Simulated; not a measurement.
# The substitutional impurity Lu_Ga in GaN (F-43m) at charge +1, part 2 of 2

Aim: the structure, spin and electronic states of Lu_Ga in GaN (F-43m) with charge +1. The model is a cell of 54 host atoms with 1 Ga taken out and 1 Lu put in.

Plane-wave PAW DFT, r2SCAN; relaxation and single points of a defect supercell at fixed charge in a uniform background.

So far: Set-up; Geometry, r2SCAN.

### 3. Single point on the relaxed structure

Level of this step: plane-wave PAW DFT, r2SCAN; single point of a charged defect supercell on the structure relaxed with r2SCAN; PAW set soft_1.

This run also reports how far each state near the gap is spread, and the spin density at the nuclei.

Contents of qp1_M1.point/input.yaml:

```yaml
crystal:
  checkpoint: "../qp1_M1.relax.run"
  host: checkpoint
total_charge: 1
basis:
  ecutwfc: 500
  xc_grid: 2
hamiltonian:
  xc: r2scan
  pseudopotentials: { kind: paw, paw: { folder: soft_1 } }
kpoints:
  mp_grid: { grid: [2, 2, 2], shift: [0.5, 0.5, 0.5] }
magnetization:
  spin_polarized: true
  initial_magnetization: 1
  spin_locking: { lock_magnetization: hard }
scf:
  occupations: { method: fixed }
  max_iter: 100
output:
  forces: true
  eigenvalues: true
  charged_corrections:
    epsilon: 6.0
    static_epsilon: 10.56
    defect_position: [0.333333, 0.666667, 0.666667]
  eigenstates: { localisation: true }
  populations: true
  efg: {}
checkpoint:
  read: "../qp1_M1.relax.run"
  write: "../qp1_M1.point.run"
  compress: false
  write_wavefunctions: false
  write_every: 100000
```

Command:

```sh
> dft run input.yaml --threads 8 --pin off --max-ram 15073MiB --backend cpu --events-out ev --progress --plain --runs-dir out
```

Numbers of over 12 decimals in the logs are rounded to 6 here.

What it wrote:

```text
[...]
crystal.checkpoint: the structure is that of <dir>, a `relax` run, at its step 7: its result, under r2scan at a charge of 1 e; 54 atoms read, 0 with a starting moment; crystal.structure_sha256 for this input is
Lu: projections on atomic orbitals take those of the free atom [Kr 4d10] 4f14 5s2 5p6 5d1 6s2, of charge +0.00 (hamiltonian.pseudopotentials.projection_atoms); the dataset's partial waves leave at most 4.6e-5 of an orbital's norm unspanned inside its sphere
Lu: output.efg is read without spin–orbit coupling, which moves field gradients at and beside such atoms by some per cent and up to a factor of two; PAW files take it under magnetization.noncollinear and magnetization.spin_orbit
[...]
Crystal: 54 atoms, lattice volume = 614.353 Å³
Basis set: ecut = 500 eV, 15593 PW (Γ), exchange–correlation on 144×144×144 points (8 copies of the dense FFT grid, shifted against one another)
Bands: 303, of which v1, the nominal top of the filled ones, is band 249 counted from 1 (248 counted from 0)
Symmetry: 1 space group operations
[...]
k-points: 4 of 8 (time reversal used)
[...]
Stability of the state it starts from, as read at its close in the collinear treatment: not read, because the mixer in use, unlike msr1, does not test its closes by its own steps (another_mixer); its run was given moments
Starting moments: Σ|m| = 1 μB on 54 of 54 sites; this step starts from the density that it was given
[...]
SCF iter   1: F=—  HF=-123726.889139 eV  |F-HF|=—  |Δ(HF+E_count)|=         —  Δρ=4.23e-7 (↑4.09e-7 ↓4.23e-7)  dr2=2.40e-9  dr2_τ=1.13e-11  dr2_m=5.91e-12  M=1.000 μB ∫|m|=1.232 μB  β_m=1.20  ethr=1.53e-12  ⟨swp⟩=3.0  Hψ=5990  notcnv=0
[...]
SCF iter   2: F=-123726.889139 eV  HF=-123726.889139 eV  |F-HF|=4.22e-10  |Δ(HF+E_count)|=  4.37e-10  Δρ=3.24e-7 (↑3.10e-7 ↓3.24e-7)  dr2=1.42e-9  dr2_τ=6.99e-12  dr2_m=1.03e-12  M=1.000 μB ∫|m|=1.232 μB  ethr=1.00e-12  ⟨swp⟩=3.0  Hψ=5526  notcnv=0
SCF 1 converged in 2 iterations: F = -123726.889139 eV  dr2 = 1.42e-9
[...]
this state was not tested for a lower state beside it, because the mixer in use, unlike msr1, does not test its closes by its own steps (another_mixer; see scf.mixing.algorithm and scf.lower_state_search)
SCF converged after 2 iterations
Magnetization: 1.0000 μB (249.0000 up, 248.0000 down)
Absolute magnetization: 1.2337 μB (∫|ρ↑−ρ↓|, with the PAW one-centre terms)
[...]
Per-site moments (μB) at R_I (Å): [(0.00100101, 0.802663), (0.035583, 0.802663), (0.00101633, 0.802678), [... 51 left out ...]
Free energy (F): -123726.889139 eV
[...]
Internal energy: -123726.889139 eV  (E = F + TS)
E sigma→0 (E₀):  -123726.889139 eV
Fermi energy:    9.701636 (↑ 9.632825, ↓ 9.701636) eV
[...]
--- Forces (eV/Å), atoms counted from 1 ---
  atom   1  Ga     0.00039725    -0.00013174     0.00038451
  atom   2  N      0.00054750     0.00005038    -0.00034222
  [... 2 atoms left out ...]
  atom   5  Ga     0.00029964    -0.00022670     0.00080799
  [... 7 atoms left out ...]
  atom  13  Ga     0.00052933     0.00030043     0.00036015
  [... 4 atoms left out ...]
  atom  18  N     -0.00060327     0.00072387    -0.00023455
  [... 4 atoms left out ...]
  atom  23  Ga     0.00012046    -0.00000922    -0.00045864
  [... 6 atoms left out ...]
  atom  30  N      0.00017102    -0.00085386     0.00033082
  atom  31  Ga    -0.00015591     0.00044565    -0.00000204
  [... 2 atoms left out ...]
  atom  34  N     -0.00021857    -0.00003826    -0.00098192
  atom  35  Lu     0.00039146     0.00019079     0.00283101
  atom  36  N     -0.00060304    -0.00053951    -0.00162771
  [... 16 atoms left out ...]
  atom  53  Ga    -0.00048646     0.00024203    -0.00041497
  [... 1 atom left out ...]
  max |Σ_I F_I| component: 3.22e-3 eV/Å
--- PAW observables at the nuclei: V_zz in 10²¹ V/m², potentials from the cell's mean, atoms counted from 1 ---
  [... 8 lines on atoms farther from the defect left out ...]
  atom   5  Ga V_zz =    -1.684554   η = 0.2670   by run symmetry: allowed
            electrostatic potential = -4135.636321 V   contact ρ = 191344.942509 e/Å³   contact ρ_s (e/Å³): all electrons -0.289354, valence -0.286418
  [... 14 lines on atoms farther from the defect left out ...]
  atom  13  Ga V_zz =    -1.692233   η = 0.4252   by run symmetry: allowed
[...]
atom  18  N  V_zz =    -4.482424   η = 0.0814   by run symmetry: allowed
[...]
atom  23  Ga V_zz =    +1.636573   η = 0.7491   by run symmetry: allowed
[...]
atom  30  N  V_zz =    -4.356768   η = 0.0577   by run symmetry: allowed
[...]
atom  31  Ga V_zz =    +1.812313   η = 0.5216   by run symmetry: allowed
[...]
atom  34  N  V_zz =    -4.476366   η = 0.0805   by run symmetry: allowed
[...]
atom  35  Lu V_zz =    +0.352054   η = 0.0981   by run symmetry: allowed
[...]
atom  36  N  V_zz =    -4.987169   η = 0.0518   by run symmetry: allowed
[...]
atom  53  Ga V_zz =    +1.819508   η = 0.5121   by run symmetry: allowed
[...]
--- Charged-cell corrections in eV (Makov–Payne, q = +1.000 e, ε = 6.000 of the electrons, 10.560 with the ions) ---
[...]
E_corr1          = +0.407697  (monopole, q²α_M/2εL)
  F Makov-Payne    = n/a  (the rows are of the electrons' constant alone; dft place-levels tells what screens the charge)
[...]
--- Band table (eV; the first three rows and the last of 8) ---
[...]
[... further k-points left out ...]
--- Löwdin populations: 54 sites ---
  site symbol       q [e]    m [muB]
     0     Ga     12.1501    -0.0059
     1      N      5.7832     0.0469
  [... 2 atoms left out ...]
     4     Ga     12.1559    -0.0067
  [... 7 atoms left out ...]
    12     Ga     12.1560    -0.0068
  [... 4 atoms left out ...]
    17      N      5.7662     0.0635
  [... 4 atoms left out ...]
    22     Ga     12.1554    -0.0035
  [... 6 atoms left out ...]
    29      N      5.7659     0.0658
    30     Ga     12.1555    -0.0037
  [... 2 atoms left out ...]
    33      N      5.7662     0.0635
    34     Lu     24.1018     0.0169
    35      N      5.7779     0.0102
  [... 16 atoms left out ...]
    52     Ga     12.1555    -0.0037
  [... 1 atom left out ...]
  spilling = 0.001610 (of n_electrons = 497.000000)
```

Wall time 30 s (8 threads of INTEL XEON PLATINUM 8581C at 2.10GHz (Emerald Rapids), shared host); peak memory 8.1 GiB.

States next to the filling edge at the first k-point, on the run's own zero (eigenstates.tsv). The participation number counts the atoms that a state is spread over, of 54; bands count from 0.

| spin | band | energy (eV) | occupation | participation | largest share on | share |
| --- | --- | --- | --- | --- | --- | --- |
| down | 242 | 9.133 | 1.00 | 25.3 | N28 | 0.08 |
| down | 243 | 9.146 | 1.00 | 25.0 | N16 | 0.10 |
| down | 244 | 9.170 | 1.00 | 9.5 | N36 | 0.28 |
| down | 245 | 9.357 | 1.00 | 20.8 | N18 | 0.12 |
| down | 246 | 9.371 | 1.00 | 21.2 | N30 | 0.14 |
| down | 247 | 9.702 | 1.00 | 35.0 | N2 | 0.04 |
| down | 248 | 9.721 | 0.00 | 34.8 | N44 | 0.04 |
| down | 249 | 12.693 | 0.00 | 52.8 | N8 | 0.02 |
| down | 250 | 14.237 | 0.00 | 43.0 | Lu35 | 0.07 |
| down | 251 | 14.405 | 0.00 | 45.1 | Lu35 | 0.06 |
| down | 252 | 14.407 | 0.00 | 45.2 | Lu35 | 0.06 |
| up | 243 | 9.052 | 1.00 | 24.1 | N18 | 0.09 |
| up | 244 | 9.139 | 1.00 | 9.2 | N36 | 0.29 |
| up | 245 | 9.256 | 1.00 | 24.5 | N30 | 0.12 |
| up | 246 | 9.267 | 1.00 | 25.1 | N18 | 0.09 |
| up | 247 | 9.616 | 1.00 | 34.2 | N52 | 0.04 |
| up | 248 | 9.633 | 1.00 | 34.1 | N22 | 0.04 |
| up | 249 | 12.667 | 0.00 | 52.9 | N8 | 0.02 |
| up | 250 | 14.227 | 0.00 | 43.1 | Lu35 | 0.07 |
| up | 251 | 14.397 | 0.00 | 44.7 | Lu35 | 0.06 |
| up | 252 | 14.398 | 0.00 | 44.7 | Lu35 | 0.06 |
| up | 253 | 14.502 | 0.00 | 51.1 | N10 | 0.03 |

Valence electrons by atom (Löwdin), nearest atoms first, with the excess over far atoms of the same element, which can also hold differences between inequivalent host sites (the log counts sites from 0):

| atom | distance from the centre (Å) | electrons | excess |
| --- | --- | --- | --- |
| Lu35 | 0.03 | 24.102 | - |
| N36 | 2.09 | 5.778 | -0.008 |
| N18 | 2.13 | 5.766 | -0.019 |
| N34 | 2.13 | 5.766 | -0.019 |
| N30 | 2.13 | 5.766 | -0.020 |
| Ga31 | 3.20 | 12.156 | 0.008 |
| Ga23 | 3.21 | 12.155 | 0.008 |
| Ga53 | 3.21 | 12.155 | 0.008 |

The largest moments in the atoms' spheres: N30 0.05, N50 0.05, N42 0.05, N20 0.05, N34 0.05, N18 0.05 μB.

Isotropic hyperfine couplings from the contact spin densities (Fermi contact term with core polarisation, no dipolar part), the largest:

| atom | isotope | distance from the centre (Å) | contact spin density (e/Å³) | A (MHz) |
| --- | --- | --- | --- | --- |
| Ga37 | 69Ga | 5.51 | -0.355 | -56.5 |
| Ga49 | 69Ga | 5.51 | -0.304 | -48.5 |
| Ga47 | 69Ga | 3.22 | -0.303 | -48.3 |
| Ga25 | 69Ga | 3.21 | -0.302 | -48.2 |
| Ga51 | 69Ga | 3.22 | -0.300 | -47.9 |
| Ga41 | 69Ga | 5.51 | -0.300 | -47.8 |
| Ga19 | 69Ga | 5.51 | -0.300 | -47.8 |
| Ga13 | 69Ga | 3.21 | -0.300 | -47.8 |
| Ga5 | 69Ga | 3.21 | -0.289 | -46.1 |
| Ga21 | 69Ga | 3.22 | -0.289 | -46.1 |

From the caveats of place-levels on the r2SCAN run of this state at a 2×2×2 shifted mesh, each cut to its opening words:

- charge +1 (1 μB): it parts from the run at its places by a charge that spreads by about 2.9 Å along one vector (1.3 Å or more is wide), by its potential at epsilon 6, taken for [...]
- charge +1 (1 μB): a band-filling correction moves a carrier to the host's band edge, which changes its energy by -0.307 eV
- charge +1 (1 μB): its alignment with the host at atomic sites is doubtful: the mean over the far sites moves by +0.0801 eV from their farther parts to their nearer, more than [...]
- charge +1 (1 μB): filled levels lie above empty ones at the fixed electron count
- charge +1 (1 μB): flagged: stability check not made

### 4. Summary of results

* charge: +1
* total moment: 1.00 μB, locked in the input
* energy gained in the first finished relaxation of this state as set up: 3.29 eV, from the randomly displaced start
* largest displacement from the ideal sites: 0.18 Å
* neighbours of Lu35: N 2.12, N 2.12, N 2.12, N 2.12, Ga 3.19, Ga 3.20, Ga 3.20, Ga 3.21, Ga 3.21, Ga 3.22, Ga 3.22, Ga 3.22, Ga 3.22, Ga 3.23 Å
* move of Lu35 off its site: 0.03 Å
* states at the filling edge: highest filled above lowest empty
* largest moment in an atom's sphere: 0.05 μB on N30; 5 others come within a tenth of that

What this shows: At charge +1 the cell relaxes by 3.29 eV from its start (a figure that depends in part on that start) in its first finished relaxation; after the last one (r2SCAN) atoms stand up to 0.18 Å from the ideal sites. place-levels (r2SCAN) holds charge +1 at 1 μB, and puts (+1/0) at -0.01 eV (with band filling) above the valence top, with a gap of 2.17 eV. The energy fell by 3.289 eV from the randomly displaced start; against the sites as typed, N30 ends farthest off, by 0.18 Å, once the mean shift is taken out. Against a neutral run at the same places, place-levels reads the difference in charge as wide (2.92 Å where it is widest against the cell, wide from 1.35 Å); the carrier so read can be that of either run. Under r2SCAN at a 2×2×2 shifted mesh, the highest filled level lies above the lowest empty one, over k-points or spin channels, which fixed occupations don't describe. Under r2SCAN at a 2×2×2 shifted mesh, the place-levels run that reads this state adds a band-filling term of -0.31 eV, which it does where it finds carriers beyond a band edge of the host. Under r2SCAN the spin or a carrier reads as spread out; as far as it is, those hyperfine couplings shrink as the cell grows and aren't those of a centre alone. Limits: r2SCAN makes the gap too small and tends to spread out bound carriers; spin–orbit coupling, which can matter with heavy atoms, is left out.

[Logs are printed without paths, hosts, clocks, repeated set-up lines and the standing remarks that a program may print on its own settings, such as how far it seeks lower states.]

[Hosts, paths, dates, database ids (printed as entryN), source tags and the programs' standing remarks are cut or masked in the printed files.]

[A defect's name tells the site on which it was built; relaxed atoms can leave that site.]

[For some hosts the program warned that the k-mesh of the response run may be too coarse for force constants and the static dielectric constant; such warnings are not shown here.]
